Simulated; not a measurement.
## Cost against accuracy in the optics of AlAs

Settings are changed, step by step, from a base run on AlAs.

Method: DFT, PBE, plane-wave PAW, default files, scalar-relativistic, independent-particle optical response without local fields.

**1. Set-up**

Symmetry: F-43m, No. 216, cubic system. The conventional cell has a = 5.661 Å, b = 5.661 Å, c = 5.661 Å, α = 90.00°, β = 90.00°, γ = 90.00°. Nearest to As lie 4 Al at 2.45 Å. Al has 4 As at 2.45 Å nearest. Farther neighbours are not listed.

As a file:

```cif
data_structure
_symmetry_space_group_name_H-M 'F-43m'
_symmetry_Int_Tables_number 216
_cell_length_a 5.6608
_cell_length_b 5.6608
_cell_length_c 5.6608
_cell_angle_alpha 90.000
_cell_angle_beta 90.000
_cell_angle_gamma 90.000
_cell_volume 181.40
loop_
_atom_site_label
_atom_site_type_symbol
_atom_site_symmetry_multiplicity
_atom_site_Wyckoff_symbol
_atom_site_fract_x
_atom_site_fract_y
_atom_site_fract_z
_atom_site_occupancy
As1 As 4 c 0.25000 0.25000 0.25000 1
Al1 Al 4 a 0.00000 0.00000 0.00000 1
```

**2. Spectrum**

With the density converged, the vertical transitions are summed over the zone.

input.yaml reads:

```yaml
crystal:
  lattice:
    - [0.0, 2.8304, 2.8304]
    - [2.8304, 0.0, 2.8304]
    - [2.8304, 2.8304, 0.0]
  atoms:
    - { symbol: As, position: [0.75, 0.75, 0.75] }
    - { symbol: Al, position: [0.0, 0.0, 0.0] }
kpoints:
  mp_grid: { grid: [7, 7, 7] }
scf:
  occupations: { method: fixed }
hamiltonian:
  xc: pbe
  pseudopotentials: { kind: paw }
output:
  optics:
    e_range: [0, 14]
    de: 0.05
    sigma: 0.1
    nscf_kmesh: { grid: [8, 8, 8] }
    bands: { spectra_wanted_up_to: 14 }
```

The run is started by

```bash
$ dft run input.yaml --threads 4 --pin off --max-ram 8192MiB --backend cpu --events-out ev --progress --plain --runs-dir out
```

Numbers of over 12 decimals in the logs are rounded to 6 here.

Log:

```text
[...]
Crystal: 2 atoms, lattice volume = 45.350 Å³
Basis set: ecut = 420 eV, 893 PW (Γ)
Bands: 13, of which v1, the nominal top of the filled ones, is band 9 counted from 1 (8 counted from 0)
[...]
Space group: F-43m (ITA 216), of the structure as read, at distance tolerance 3.6e-5 Å
k-points: 20 of 343 (time reversal used)
[...]
preconditioner: auto → none  [insulator: Δε(μ)=1.530 eV  Ē_g=9.902 eV  n_scr=14 (ndim 8)  ℏωp=15.6 eV  f_vac=0.006  ε∞_Penn≈3.5]
[...]
SCF 1 converged in 7 iterations: F = -5394.598939 eV  dr2 = 9.09e-12
[...]
SCF converged after 7 iterations
Free energy (F): -5394.598939 eV
[...]
Fermi energy:    6.368549 eV
[...]
(head of the table of spectra)
# eps_inf(xx yy zz) = 9.869925 9.869925 9.869925
# eps_inf_bands = all
# eps_inf_summed_bands(xx yy zz) = 9.841168 9.841168 9.841168
# eps_inf_completed(xx yy zz) = 9.869925 9.869925 9.869925
# k_sum = mesh_cells
# eps2_relative_error = 0.0025
# eps_inf_relative_error = 0.0037
# f_sum_n_eff(xx yy zz) = 8.201031 8.201031 8.201031 of n_electrons = 18.000000
# f_sum_n_eff_momentum_only(xx yy zz) = 8.035790 8.035790 8.035790
# n_bands = 25
# n_bands_set_by = photon_energy
# valid_up_to_ev = 21.963197
# evaluated_top_ev = 60.750000
# all_electron_strengths = true
# band_completion = completed
# lanczos_steps = 7
# wanted_up_to_ev = 14.000000
# change_inside_cells = 0.0002 (estimated)
```

Elapsed: 4.6 s, on 4 threads of Arm Neoverse V1, shared host; peak memory 0.54 GiB; 16 s of CPU time.

This step gave:

| Quantity | Value |
| --- | --- |
| electronic dielectric constant ε∞, mean over x, y and z (by symmetry where fewer were run) | 9.870 |
| absorption onset, first axis (α over 10⁴ cm⁻¹, or the direct gap if that lies higher) | 2.126 eV |
| main peak of Im epsilon, first axis | 4.248 eV |
| photocurrent from vertical transitions in a film 500 nm thick on a perfect mirror (two passes), AM1.5G, no front reflection, all carriers collected | 11.77 mA/cm² |
| least direct gap on the mesh | 2.054 eV |
| bands summed | 25 |
| spectra valid up to | 21.96 eV |
| program's estimate of the k-sum error in Im epsilon | 0.25 % |
| electrons in the f-sum | 8.201 |

The Im ε, any direction has structure finer than the step of the table below, so its rows give means over 0.5 eV, whole bins alone (the curve runs from 0 to 14 eV). Peaks (eV: height): 4.25: 43.4.

Table of Im ε, any direction by photon energy; means over each step:

```tsv
photon energy (eV)	Im ε, any direction
1.5	0
2.0	0.172
2.5	0.979
3.0	6.61
3.5	11.5
4.0	26.2
4.5	25.0
5.0	12.7
5.5	13.0
6.0	7.95
6.5	5.78
7.0	4.31
7.5	3.33
8.0	2.84
8.5	2.10
9.0	1.76
9.5	1.42
10.0	1.13
10.5	0.854
11.0	0.632
11.5	0.543
12.0	0.440
12.5	0.381
13.0	0.330
13.5	0.321
```

**3. Scissors of 0.4 eV**

The gap is opened by hand; the transitions move up and the static response falls.

input.yaml: that of step 2 with these lines changed.

```diff
@@ -20,2 +20,3 @@
     sigma: 0.1
+    scissors: 0.4
     nscf_kmesh: { grid: [8, 8, 8] }
```

Log:

```text
[...]
Crystal: 2 atoms, lattice volume = 45.350 Å³
Basis set: ecut = 420 eV, 893 PW (Γ)
Bands: 13, of which v1, the nominal top of the filled ones, is band 9 counted from 1 (8 counted from 0)
[...]
k-points: 20 of 343 (time reversal used)
[...]
SCF 1 converged in 7 iterations: F = -5394.598939 eV  dr2 = 9.09e-12
[...]
SCF converged after 7 iterations
Free energy (F): -5394.598939 eV
[...]
Fermi energy:    6.368549 eV
[...]
(head of the table of spectra)
# eps_inf(xx yy zz) = 9.137647 9.137647 9.137647
# eps_inf_bands = all
# eps_inf_summed_bands(xx yy zz) = 9.107256 9.107256 9.107256
# eps_inf_completed(xx yy zz) = 9.137647 9.137647 9.137647
# k_sum = mesh_cells
# eps2_relative_error = 0.0025
# eps_inf_relative_error = 0.0037
# f_sum_n_eff(xx yy zz) = 8.141970 8.141970 8.141970 of n_electrons = 18.000000
# f_sum_n_eff_momentum_only(xx yy zz) = 8.006613 8.006613 8.006613
# n_bands = 24
# n_bands_set_by = photon_energy
# valid_up_to_ev = 21.648144
# evaluated_top_ev = 60.900000
# all_electron_strengths = true
# band_completion = completed
# lanczos_steps = 7
# wanted_up_to_ev = 14.000000
# change_inside_cells = 0.0002 (estimated)
```

Elapsed: 4.5 s, on 4 threads; peak memory 0.54 GiB.

Numbers from this step:

```
electronic dielectric constant ε∞, mean over x, y and z (by symmetry where fewer were run)                                                          : 9.138
absorption onset, first axis (α over 10⁴ cm⁻¹, or the direct gap if that lies higher)                                                               : 2.505 eV
main peak of Im epsilon, first axis                                                                                                                 : 4.648 eV
photocurrent from vertical transitions in a film 500 nm thick on a perfect mirror (two passes), AM1.5G, no front reflection, all carriers collected : 6.001 mA/cm²
least direct gap on the mesh                                                                                                                        : 2.454 eV
bands summed                                                                                                                                        : 24
spectra valid up to                                                                                                                                 : 21.65 eV
electrons in the f-sum                                                                                                                              : 8.142
```

The Im ε has structure finer than the step of the table below, so its rows give means over 0.5 eV, whole bins alone (the curve runs from 0 to 14 eV). Peaks (eV: height): base run 4.25: 43.4; scissors of 0.4 eV 4.65: 43.4.

The runs together. Im ε against photon energy; means over each step:

```tsv
photon energy (eV)	base run	scissors of 0.4 eV
1.5	0	0
2.0	0.172	0
2.5	0.979	0.309
3.0	6.61	1.16
3.5	11.5	8.60
4.0	26.2	12.2
4.5	25.0	31.3
5.0	12.7	19.7
5.5	13.0	12.5
6.0	7.95	12.3
6.5	5.78	7.43
7.0	4.31	5.38
7.5	3.33	4.09
8.0	2.84	3.24
8.5	2.10	2.67
9.0	1.76	1.98
9.5	1.42	1.72
10.0	1.13	1.35
10.5	0.854	1.07
11.0	0.632	0.800
11.5	0.543	0.607
12.0	0.440	0.525
12.5	0.381	0.423
13.0	0.330	0.371
13.5	0.321	0.326
```

ε∞ goes from 9.87 to 9.14, the least direct gap goes from 2.05 to 2.45 eV, the onset goes from 2.13 to 2.51 eV and the main peak goes from 4.25 to 4.65 eV, at about the same cost.

**4. Scissors of 0.8 eV**

A scissors shift moves all empty bands up rigidly, as a cheap stand-in for the quasiparticle correction.

input.yaml: that of step 3 with these lines changed.

```diff
@@ -20,3 +20,3 @@
     sigma: 0.1
-    scissors: 0.4
+    scissors: 0.8
     nscf_kmesh: { grid: [8, 8, 8] }
```

Log:

```text
[...]
Crystal: 2 atoms, lattice volume = 45.350 Å³
Basis set: ecut = 420 eV, 893 PW (Γ)
Bands: 13, of which v1, the nominal top of the filled ones, is band 9 counted from 1 (8 counted from 0)
[...]
k-points: 20 of 343 (time reversal used)
[...]
SCF 1 converged in 7 iterations: F = -5394.598939 eV  dr2 = 9.09e-12
[...]
SCF converged after 7 iterations
Free energy (F): -5394.598939 eV
[...]
Fermi energy:    6.368549 eV
[...]
(head of the table of spectra)
# eps_inf(xx yy zz) = 8.522971 8.522971 8.522971
# eps_inf_bands = all
# eps_inf_summed_bands(xx yy zz) = 8.492803 8.492803 8.492803
# eps_inf_completed(xx yy zz) = 8.522971 8.522971 8.522971
# k_sum = mesh_cells
# eps2_relative_error = 0.0025
# eps_inf_relative_error = 0.0038
# f_sum_n_eff(xx yy zz) = 8.141970 8.141970 8.141970 of n_electrons = 18.000000
# f_sum_n_eff_momentum_only(xx yy zz) = 8.006613 8.006613 8.006613
# n_bands = 24
# n_bands_set_by = photon_energy
# valid_up_to_ev = 22.048144
# evaluated_top_ev = 61.300000
# all_electron_strengths = true
# band_completion = completed
# lanczos_steps = 6
# wanted_up_to_ev = 14.000000
# change_inside_cells = 0.0001 (estimated)
```

Elapsed: 4.5 s, on 4 threads; peak memory 0.54 GiB; 16 s of CPU time.

Read-outs, printed or worked out from the files:

| Quantity | Value |
| --- | --- |
| electronic dielectric constant ε∞, mean over x, y and z (by symmetry where fewer were run) | 8.523 |
| absorption onset, first axis (α over 10⁴ cm⁻¹, or the direct gap if that lies higher) | 2.889 eV |
| main peak of Im epsilon, first axis | 5.048 eV |
| photocurrent from vertical transitions in a film 500 nm thick on a perfect mirror (two passes), AM1.5G, no front reflection, all carriers collected | 2.422 mA/cm² |
| least direct gap on the mesh | 2.854 eV |
| spectra valid up to | 22.05 eV |

The Im ε has structure finer than the step of the table below, so its rows give means over 0.5 eV, whole bins alone (the curve runs from 0 to 14 eV). Peaks (eV: height): base run 4.25: 43.4; scissors of 0.8 eV 5.05: 43.4.

The runs together. Im ε against photon energy; means over each step:

```tsv
photon energy (eV)	base run	scissors of 0.8 eV
1.5	0	0
2.0	0.172	0
2.5	0.979	0.00107
3.0	6.61	0.474
3.5	11.5	1.53
4.0	26.2	10.3
4.5	25.0	13.7
5.0	12.7	33.5
5.5	13.0	16.4
6.0	7.95	13.0
6.5	5.78	11.0
7.0	4.31	6.99
7.5	3.33	5.05
8.0	2.84	3.88
8.5	2.10	3.15
9.0	1.76	2.52
9.5	1.42	1.88
10.0	1.13	1.66
10.5	0.854	1.30
11.0	0.632	1.02
11.5	0.543	0.749
12.0	0.440	0.588
12.5	0.381	0.504
13.0	0.330	0.410
13.5	0.321	0.360
```

ε∞ goes from 9.87 to 8.52, the least direct gap goes from 2.05 to 2.85 eV, the onset goes from 2.13 to 2.89 eV and the main peak goes from 4.25 to 5.05 eV, at about the same cost.

**5. Scissors of 1.2 eV**

input.yaml: that of step 4 with these lines changed.

```diff
@@ -20,3 +20,3 @@
     sigma: 0.1
-    scissors: 0.8
+    scissors: 1.2
     nscf_kmesh: { grid: [8, 8, 8] }
```

Log:

```text
[...]
Crystal: 2 atoms, lattice volume = 45.350 Å³
Basis set: ecut = 420 eV, 893 PW (Γ)
Bands: 13, of which v1, the nominal top of the filled ones, is band 9 counted from 1 (8 counted from 0)
[...]
k-points: 20 of 343 (time reversal used)
[...]
SCF 1 converged in 7 iterations: F = -5394.598939 eV  dr2 = 9.09e-12
[...]
SCF converged after 7 iterations
Free energy (F): -5394.598939 eV
[...]
Fermi energy:    6.368549 eV
[...]
(head of the table of spectra)
# eps_inf(xx yy zz) = 7.998885 7.998885 7.998885
# eps_inf_bands = all
# eps_inf_summed_bands(xx yy zz) = 7.966987 7.966987 7.966987
# eps_inf_completed(xx yy zz) = 7.998885 7.998885 7.998885
# k_sum = mesh_cells
# eps2_relative_error = 0.0025
# eps_inf_relative_error = 0.0038
# f_sum_n_eff(xx yy zz) = 8.078671 8.078671 8.078671 of n_electrons = 18.000000
# f_sum_n_eff_momentum_only(xx yy zz) = 7.973257 7.973257 7.973257
# n_bands = 23
# n_bands_set_by = photon_energy
# valid_up_to_ev = 20.827189
# evaluated_top_ev = 59.750000
# all_electron_strengths = true
# band_completion = completed
# lanczos_steps = 7
# wanted_up_to_ev = 14.000000
# change_inside_cells = 0.0002 (estimated)
```

The job ended after 4.4 s (4 threads; peak memory 0.53 GiB).

Numbers from this step:

```
electronic dielectric constant ε∞, mean over x, y and z (by symmetry where fewer were run)                                                          : 7.999
absorption onset, first axis (α over 10⁴ cm⁻¹, or the direct gap if that lies higher)                                                               : 3.277 eV
main peak of Im epsilon, first axis                                                                                                                 : 5.448 eV
photocurrent from vertical transitions in a film 500 nm thick on a perfect mirror (two passes), AM1.5G, no front reflection, all carriers collected : 0.8311 mA/cm²
least direct gap on the mesh                                                                                                                        : 3.254 eV
bands summed                                                                                                                                        : 23
spectra valid up to                                                                                                                                 : 20.83 eV
electrons in the f-sum                                                                                                                              : 8.079
```

The Im ε has structure finer than the step of the table below, so its rows give means over 0.5 eV, whole bins alone (the curve runs from 0 to 14 eV). Peaks (eV: height): base run 4.25: 43.4; scissors of 1.2 eV 5.45: 43.4.

The runs together. The Im ε by photon energy; means over each step:

```tsv
photon energy (eV)	base run	scissors of 1.2 eV
1.5	0	0
2.0	0.172	0
2.5	0.979	0
3.0	6.61	0.0148
3.5	11.5	0.652
4.0	26.2	2.59
4.5	25.0	11.2
5.0	12.7	16.4
5.5	13.0	32.9
6.0	7.95	14.6
6.5	5.78	13.4
7.0	4.31	9.59
7.5	3.33	6.59
8.0	2.84	4.77
8.5	2.10	3.66
9.0	1.76	3.08
9.5	1.42	2.37
10.0	1.13	1.82
10.5	0.854	1.58
11.0	0.632	1.24
11.5	0.543	0.961
12.0	0.440	0.703
12.5	0.381	0.573
13.0	0.330	0.482
13.5	0.321	0.398
```

ε∞ goes from 9.87 to 8.00, the least direct gap goes from 2.05 to 3.25 eV, the onset goes from 2.13 to 3.28 eV and the main peak goes from 4.25 to 5.45 eV, at about the same cost.

[end of part 1 of 2]

[Logs are printed without paths, hosts, clocks, repeated set-up lines and the standing remarks that a program may print on its own settings, such as how far it seeks lower states.]

[Hosts, paths, dates, database ids (printed as entryN), source tags and the programs' standing remarks are cut or masked in the printed files.]
